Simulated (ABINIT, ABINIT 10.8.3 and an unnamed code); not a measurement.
# Do two plane-wave codes agree on K2NaYF6 (Fm-3m)?

Aim: repeat a many-body step on K2NaYF6 (Fm-3m) in a second program.

Main program and level: ABINIT 10.8.3 and the unnamed code; PBEsol and many-body steps on it, plane waves.

## (1) The structure

Symmetry: Fm-3m, No. 225, cubic system. Conventional cell: a = 8.917 Å, b = 8.917 Å, c = 8.917 Å, α = 90.00°, β = 90.00°, γ = 90.00°. Nearest to K lie 12 F at 3.15 Å. Na has 6 F at 2.28 Å nearest. Nearest to Y lie 6 F at 2.18 Å. Nearest to F lie 1 Y at 2.18 Å and 1 Na at 2.28 Å and 4 K at 3.15 Å. Farther neighbours and most contacts between anions are not listed.

The cell and positions are those that the Materials Project relaxed with its own functionals (PBE, PBE+U or r2SCAN), kept fixed.

## (2) Empty states on the mesh, 2×2×2 mesh, 556 bands

This step: ABINIT 10.8.3; DFT, PBEsol, plane waves, norm-conserving pseudopotentials.

The sums over transitions need many empty states on a uniform mesh; this step solves for them.

Input file run.abi:

```
acell 3*1.0 Angstrom
rprim 
  -0.000000000000 4.458286000000 4.458286000000
  4.458286000000 0.000000000000 4.458286000000
  4.458286000000 4.458286000000 0.000000000000
ntypat 4
znucl 19 11 39 9
natom 10
typat 1 1 2 3 4 4 4 4 4 4
xred 
  0.750000000000 0.750000000000 0.750000000000
  0.250000000000 0.250000000000 0.250000000000
  0.500000000000 0.500000000000 0.500000000000
  0.000000000000 -0.000000000000 0.000000000000
  0.755598000000 0.244402000000 0.244402000000
  0.244402000000 0.244402000000 0.755598000000
  0.244402000000 0.755598000000 0.755598000000
  0.244402000000 0.755598000000 0.244402000000
  0.755598000000 0.244402000000 0.755598000000
  0.755598000000 0.755598000000 0.244402000000
pp_dirpath "pseudos"
pseudos "K.upf, Na.upf, Y.upf, F.upf"
ecut 38
ngkpt 2 2 2
nshiftk 1
shiftk 0 0 0
kptopt 1
chksymbreak 0
iscf -2
irdden 1
istwfk *1
nband 556
nbdbuf 50
tolwfr 1e-09
nstep 60
prtvol 0
indata_prefix "in"
outdata_prefix "out"
tmpdata_prefix "tmp"
```

Started as:

```bash
> OMP_NUM_THREADS=1 mpirun -n 3 abinit run.abi > log
```

Numbers of over 12 decimals in the logs are rounded to 6 here.

The log of the run:

```text
.Version 10.8.3 of ABINIT. v10.8.2 released Aug 2026.

 Symmetries : space group Fm -3 m (#225); Bravais cF (face-center cubic)
[... echo of the input left out ...]
== DATASET  1 ==================================================================
-   mpi_nproc: 3, omp_nthreads: 1 (-1 if OMP is not activated)

--- !DatasetInfo
iteration_state: {dtset: 1, }
dimensions: {natom: 10, nkpt: 3, mband: 556, nsppol: 1, nspinor: 1, nspden: 1, mpw: 13424, }
cutoff_energies: {ecut:  38.0, pawecutdg:  -1.0, }
[...]
3.99839    4.00466    4.01440    4.05336    4.05336    4.05336    4.06966    4.07285
   4.07285    4.07286    4.07507    4.07509    4.11291    4.11302    4.11340    4.11478
   4.13081    4.13139    4.13298    4.17399
 prteigrs : prtvol=0 or 1, do not print more k-points.

== END DATASET(S) ==============================================================
================================================================================

 -outvars: echo values of variables after computation  --------
            nband         556
             nkpt           3
          spgroup         225
 [... the other variables as echoed above ...]

 Calculation completed.
```

Wall time 9.3 min (3 MPI ranks of Arm Neoverse V2, shared host); peak memory 0.77 GiB.

Numbers from this step:

| Item | Value |
| --- | --- |
| gap | 6.161 eV |
| k of the valence top | 0, 0, 0 |
| k of the conduction bottom | 0, 0, 0 |
| least direct gap | 6.161 eV |
| k points computed | 3 |
| lowest point of the top converged band, above the valence top | 105.8994 eV |

On this mesh the gap is 6.161 eV.

The density comes from a self-consistent run that is not shown.

## (3) Screening, 2×2×2 mesh, 230 bands, screening to 141.5 eV

The RPA dielectric matrix is built and inverted for each q.

This step: RPA screening on PBEsol, plane waves, norm-conserving pseudopotentials.

Changes to run.abi since step 2:

```diff
@@ -28,10 +28,11 @@
 chksymbreak 0
-iscf -2
-irdden 1
 istwfk *1
-nband 556
-nbdbuf 50
-tolwfr 1e-09
-nstep 60
-prtvol 0
+occopt 1
+irdwfk 1
+optdriver 3
+nband 230
+ecuteps 5.2
+inclvkb 2
+awtr 1
+symchi 1
 indata_prefix "in"
```

Started as:

```bash
> OMP_NUM_THREADS=1 mpirun -n 4 abinit run.abi > log
```

The log of the run:

```text
.Version 10.8.3 of ABINIT. v10.8.2 released Aug 2026.

 Symmetries : space group Fm -3 m (#225); Bravais cF (face-center cubic)
[... echo of the input left out ...]
== DATASET  1 ==================================================================
-   mpi_nproc: 4, omp_nthreads: 1 (-1 if OMP is not activated)

--- !DatasetInfo
iteration_state: {dtset: 1, }
dimensions: {natom: 10, nkpt: 3, mband: 230, nsppol: 1, nspinor: 1, nspden: 1, mpw: 13424, }
cutoff_energies: {ecut:  38.0, pawecutdg:  -1.0, }
electrons: {nelect:   8.00000000E+01, charge:   0.00000000E+00, occopt:   1.00000000E+00, tsmear:   1.00000000E-02, }

 SCREENING: Calculation of the susceptibility and dielectric matrices

 Based on a program developped by R.W. Godby, V. Olevano, G. Onida, and L. Reining.
 Incorporated in ABINIT by V. Olevano, G.-M. Rignanese, and M. Torrent.
.Using double precision arithmetic ; gwpc =  8

[... cell and pseudopotentials left out ...]
--------------------------------------------------------------------------------

 ==== K-mesh for the wavefunctions ====
 Number of points in the irreducible wedge :     3
[... list of points left out ...]
 Together with 48 symmetry operations and time-reversal symmetry
 yields     8 points in the full Brillouin Zone.

 ==== Q-mesh for the screening function ====
 Number of points in the irreducible wedge :     3
[... list of points left out ...]
 Together with 48 symmetry operations and time-reversal symmetry
 yields     8 points in the full Brillouin Zone.

 setmesh: FFT mesh size selected  =    45x   45x   45
          total number of points  =        91125

 vcoul_init : cutoff-mode = AUXILIARY_FUNCTION
 q-points for optical limit:   1
     1)      0.000010    0.000020    0.000030

- screening: taking advantage of time-reversal symmetry
- Maximum band index for partially occupied states nbvw = 40
- Remaining bands to be divided among processors   nbcw = 190
- Number of bands treated by each node ~47

 Number of electrons calculated from density =   80.0000; Expected =   80.0000
 average of density, n =  0.066890
 r_s =    1.5282
 omega_plasma =   24.9480 [eV]

 calculating chi0 at frequencies [eV] :
  1    0.000000E+00    0.000000E+00
  2    0.000000E+00    2.494798E+01

--------------------------------------------------------------------------------
  q-point number  1        q = ( 0.000000, 0.000000, 0.000000) [r.l.u.]
--------------------------------------------------------------------------------
[... chi0 elements left out ...]
 For q-point:  0.000010 0.000020 0.000030
  dielectric constant =   1.9318
  dielectric constant without local fields =   2.1263

  Average fulfillment of the sum rule on Im[epsilon] for q-point    1 :     51.32  [%]
[... wings left out ...]
  q-point number  2        q = ( 0.500000, 0.000000, 0.000000) [r.l.u.]
--------------------------------------------------------------------------------
[... chi0 elements left out ...]
  Average fulfillment of the sum rule on Im[epsilon] for q-point    2 :     55.42  [%]

 [... 1 further q-points ...]
```

The job ended after 1.8 min (4 MPI ranks; peak memory 2.8 GiB).

Numbers from this step:

| Property | Result |
| --- | --- |
| ε∞ with local fields, on this mesh, along the program's q direction | 1.932 |
| the same without local fields | 2.126 |
| plasma frequency | 24.95 eV |
| plane waves in the screening matrix | 645 |

Local fields lower ε∞ by 9 %. On a Γ-centred mesh this coarse the value itself is usually too large, while a short band sum pulls it down.

## (4) ABINIT, norm-conserving, Godby-Needs plasmon pole

The self-energy is evaluated for the states that the input lists, and the levels follow from it, in one-shot runs by the linearised quasiparticle equation.

This step: G0W0 on PBEsol, plane waves, norm-conserving pseudopotentials.

Changes to run.abi since step 3:

```diff
@@ -31,8 +31,15 @@
 irdwfk 1
-optdriver 3
+optdriver 4
 nband 230
+gwcalctyp 0
+ecutsigx 38
+symsigma 1
+nkptgw 1
+kptgw 
+  0.0000000000 0.0000000000 0.0000000000
+bdgw 
+  38 44
 ecuteps 5.2
-inclvkb 2
-awtr 1
-symchi 1
+irdscr 1
+ppmodel 1
 indata_prefix "in"
```

The log of the run:

```text
.Version 10.8.3 of ABINIT. v10.8.2 released Aug 2026.

 Symmetries : space group Fm -3 m (#225); Bravais cF (face-center cubic)
[... echo of the input left out ...]
== DATASET  1 ==================================================================
-   mpi_nproc: 4, omp_nthreads: 1 (-1 if OMP is not activated)

--- !DatasetInfo
iteration_state: {dtset: 1, }
dimensions: {natom: 10, nkpt: 3, mband: 230, nsppol: 1, nspinor: 1, nspden: 1, mpw: 13424, }
cutoff_energies: {ecut:  38.0, pawecutdg:  -1.0, }
electrons: {nelect:   8.00000000E+01, charge:   0.00000000E+00, occopt:   1.00000000E+00, tsmear:   1.00000000E-02, }

 SIGMA: Calculation of the GW corrections

 Based on a program developped by R.W. Godby, V. Olevano, G. Onida, and L. Reining.
 Incorporated in ABINIT by V. Olevano, G.-M. Rignanese, and M. Torrent.
.Using double precision arithmetic ; gwpc =  8

[... cell and pseudopotentials left out ...]
--------------------------------------------------------------------------------

 ==== K-mesh for the wavefunctions ====
 Number of points in the irreducible wedge :     3
[... list of points left out ...]
 Together with 48 symmetry operations and time-reversal symmetry
 yields     8 points in the full Brillouin Zone.

 ==== Q-mesh for screening function ====
 Number of points in the irreducible wedge :     3
[... list of points left out ...]
 Together with 48 symmetry operations and time-reversal symmetry
 yields     8 points in the full Brillouin Zone.

 vcoul_init : cutoff-mode = AUXILIARY_FUNCTION
 q-points for optical limit:   1
     1)      0.000010    0.000020    0.000030
 setmesh: FFT mesh size selected  =    72x   72x   72
          total number of points  =       373248

 Number of electrons calculated from density =   80.0000; Expected =   80.0000
 average of density, n =  0.066890
 r_s =    1.5282
 omega_plasma =   24.9480 [eV]

 === KS Band Gaps ===
  >>>> For spin  1
   Minimum direct gap =   6.1610 [eV], located at k-point      :   0.0000  0.0000  0.0000
   Fundamental gap    =   6.1610 [eV], Top of valence bands at :   0.0000  0.0000  0.0000
                                       Bottom of conduction at :   0.0000  0.0000  0.0000
 SIGMA fundamental parameters:
 PLASMON POLE MODEL  1
 number of plane-waves for SigmaX                13371
 number of plane-waves for SigmaC and W            645
 number of plane-waves for wavefunctions         13371
 number of bands                                   230
 number of independent spin polarizations            1
 number of spinorial components                      1
 number of k-points in IBZ                           3
 number of q-points in IBZ                           3
 number of symmetry operations                      48
 number of k-points in BZ                            8
 number of q-points in BZ                            8
 number of frequencies for dSigma/dE                 9
 frequency step for dSigma/dE [eV]                0.25
 number of omega for Sigma on real axis              0
 max omega for Sigma on real axis  [eV]           0.00
 zcut for avoiding poles [eV]                     0.10

 EPSILON^-1 parameters (SCR file):
 dimension of the eps^-1 matrix on file            645
 dimension of the eps^-1 matrix used               645
 number of plane-waves for wavefunctions         13371
 number of bands                                   230
 number of q-points in IBZ                           3
 number of frequencies                               2
 number of real frequencies                          1
 number of imag frequencies                          1

 matrix elements of self-energy operator (all in [eV])

 Perturbative Calculation

--- !SelfEnergy_ee
iteration_state: {dtset: 1, }
kpoint     : [   0.000,    0.000,    0.000, ]
spin       : 1
KS_gap     :    6.161
QP_gap     :    9.536
Delta_QP_KS:    3.375
data: !SigmaeeData |
     Band     E0 <VxcDFT>   SigX SigC(E0)      Z dSigC/dE  Sig(E)    E-E0       E
       38  -0.772 -22.132 -29.441   4.973   0.808  -0.238 -24.018  -1.887  -2.658
       39  -0.772 -22.132 -29.441   4.973   0.808  -0.238 -24.018  -1.887  -2.658
       40  -0.772 -22.132 -29.441   4.973   0.808  -0.238 -24.018  -1.887  -2.658
       41   5.389  -8.175  -3.998  -2.527   0.902  -0.109  -6.687   1.488   6.877
       42   7.505 -13.709  -7.709  -2.779   0.876  -0.142 -10.888   2.821  10.326
       43   7.505 -13.709  -7.709  -2.779   0.876  -0.142 -10.888   2.821  10.326
       44   7.505 -13.709  -7.709  -2.779   0.876  -0.142 -10.888   2.821  10.326

== END DATASET(S) ==============================================================
================================================================================

 -outvars: echo values of variables after computation  --------
           etotal      0.0000000000E+00
            nband         230
             nkpt           3
          spgroup         225
 [... the other variables as echoed above ...]

 Calculation completed.
```

Run time: 25 s. Hardware: 4 MPI ranks; peak memory 2.2 GiB.

This step gave:

```yaml
g0w0_gap_on_the_points_computed: 9.535 eV
starting_gap_on_the_mesh: 6.161 eV
k_of_the_valence_top: 0, 0, 0
k_of_the_conduction_bottom: 0, 0, 0
z_at_the_valence_top: 0.808
z_at_the_conduction_bottom: 0.902
least_direct_g0w0_gap_on_the_computed_points: 9.535 eV
```

The gap on the mesh goes from 6.16 eV to 9.54 eV, a correction of +3.37 eV.

## (5) Screening, 2×2×2 mesh, 230 bands, screening to 141.5 eV

This step: RPA screening on PBEsol, plane waves, norm-conserving pseudopotentials.

Changes to run.abi since step 4:

```diff
@@ -31,15 +31,14 @@
 irdwfk 1
-optdriver 4
+optdriver 3
 nband 230
-gwcalctyp 0
-ecutsigx 38
-symsigma 1
-nkptgw 1
-kptgw 
-  0.0000000000 0.0000000000 0.0000000000
-bdgw 
-  38 44
 ecuteps 5.2
-irdscr 1
-ppmodel 1
+inclvkb 2
+awtr 1
+symchi 1
+gwcalctyp 2
+nfreqre 16
+freqremax 40 eV
+nfreqim 8
+spmeth 1
+nomegasf 120
 indata_prefix "in"
```

The log of the run:

```text
.Version 10.8.3 of ABINIT. v10.8.2 released Aug 2026.

 Symmetries : space group Fm -3 m (#225); Bravais cF (face-center cubic)
[... echo of the input left out ...]
== DATASET  1 ==================================================================
-   mpi_nproc: 4, omp_nthreads: 1 (-1 if OMP is not activated)

--- !DatasetInfo
iteration_state: {dtset: 1, }
dimensions: {natom: 10, nkpt: 3, mband: 230, nsppol: 1, nspinor: 1, nspden: 1, mpw: 13424, }
cutoff_energies: {ecut:  38.0, pawecutdg:  -1.0, }
electrons: {nelect:   8.00000000E+01, charge:   0.00000000E+00, occopt:   1.00000000E+00, tsmear:   1.00000000E-02, }

 SCREENING: Calculation of the susceptibility and dielectric matrices

 Based on a program developped by R.W. Godby, V. Olevano, G. Onida, and L. Reining.
 Incorporated in ABINIT by V. Olevano, G.-M. Rignanese, and M. Torrent.
.Using double precision arithmetic ; gwpc =  8

[... cell and pseudopotentials left out ...]
--------------------------------------------------------------------------------

 ==== K-mesh for the wavefunctions ====
 Number of points in the irreducible wedge :     3
[... list of points left out ...]
 Together with 48 symmetry operations and time-reversal symmetry
 yields     8 points in the full Brillouin Zone.

 ==== Q-mesh for the screening function ====
 Number of points in the irreducible wedge :     3
[... list of points left out ...]
 Together with 48 symmetry operations and time-reversal symmetry
 yields     8 points in the full Brillouin Zone.

 setmesh: FFT mesh size selected  =    45x   45x   45
          total number of points  =        91125

 vcoul_init : cutoff-mode = AUXILIARY_FUNCTION
 q-points for optical limit:   1
     1)      0.000010    0.000020    0.000030

- screening: taking advantage of time-reversal symmetry
- Maximum band index for partially occupied states nbvw = 40
- Remaining bands to be divided among processors   nbcw = 190
- Number of bands treated by each node ~47

 Number of electrons calculated from density =   80.0000; Expected =   80.0000
 average of density, n =  0.066890
 r_s =    1.5282
 omega_plasma =   24.9480 [eV]

 calculating chi0 at frequencies [eV] :
  1    0.000000E+00    0.000000E+00
  2    2.666667E+00    0.000000E+00
  3    5.333333E+00    0.000000E+00
[...]
23    0.000000E+00    6.353817E+01
 24    0.000000E+00    8.946243E+01

--------------------------------------------------------------------------------
  q-point number  1        q = ( 0.000000, 0.000000, 0.000000) [r.l.u.]
--------------------------------------------------------------------------------
[... chi0 elements left out ...]
  [... further frequencies ...]

 No. of calculated frequencies >  15, stop printing
 For q-point:  0.000010 0.000020 0.000030
  dielectric constant =   1.9332
  dielectric constant without local fields =   2.1281

  Average fulfillment of the sum rule on Im[epsilon] for q-point    1 :     51.32  [%]
[... wings left out ...]
  q-point number  2        q = ( 0.500000, 0.000000, 0.000000) [r.l.u.]
--------------------------------------------------------------------------------
[... chi0 elements left out ...]
  [... further frequencies ...]

 No. of calculated frequencies >  15, stop printing
  Average fulfillment of the sum rule on Im[epsilon] for q-point    2 :     55.42  [%]

 [... 1 further q-points ...]
```

Wall time 2.6 min (4 MPI ranks); peak memory 5.2 GiB; 10 min of CPU time.

This step gave:

| Item | Value |
| --- | --- |
| ε∞ with local fields, on this mesh, along the program's q direction | 1.933 |
| the same without local fields | 2.128 |
| plasma frequency | 24.95 eV |
| plane waves in the screening matrix | 645 |

[end of part 1 of 2]

[Paths, hosts, dates, memory and timing lines, banners, echoed tables and standing remarks are left out of the program output.]

[Logs are printed without paths, hosts, clocks, repeated set-up lines and the standing remarks that a program may print on its own settings, such as how far it seeks lower states.]

[Runs of the session that timed out or met a known fault of the program may be left out.]

[Hosts, paths, dates, database ids (printed as entryN), source tags and the programs' standing remarks are cut or masked in the printed files.]

[G0W0 gaps are taken among the corrected bands and points alone; a level outside them can change the order at an edge.]

[Where the unnamed code stands beside ABINIT at settings called matched, ABINIT's density can come from a denser mesh and the files from another edition; pairs whose starting gaps differed by over 0.03 eV were left out, so agreement reads better than it is.]
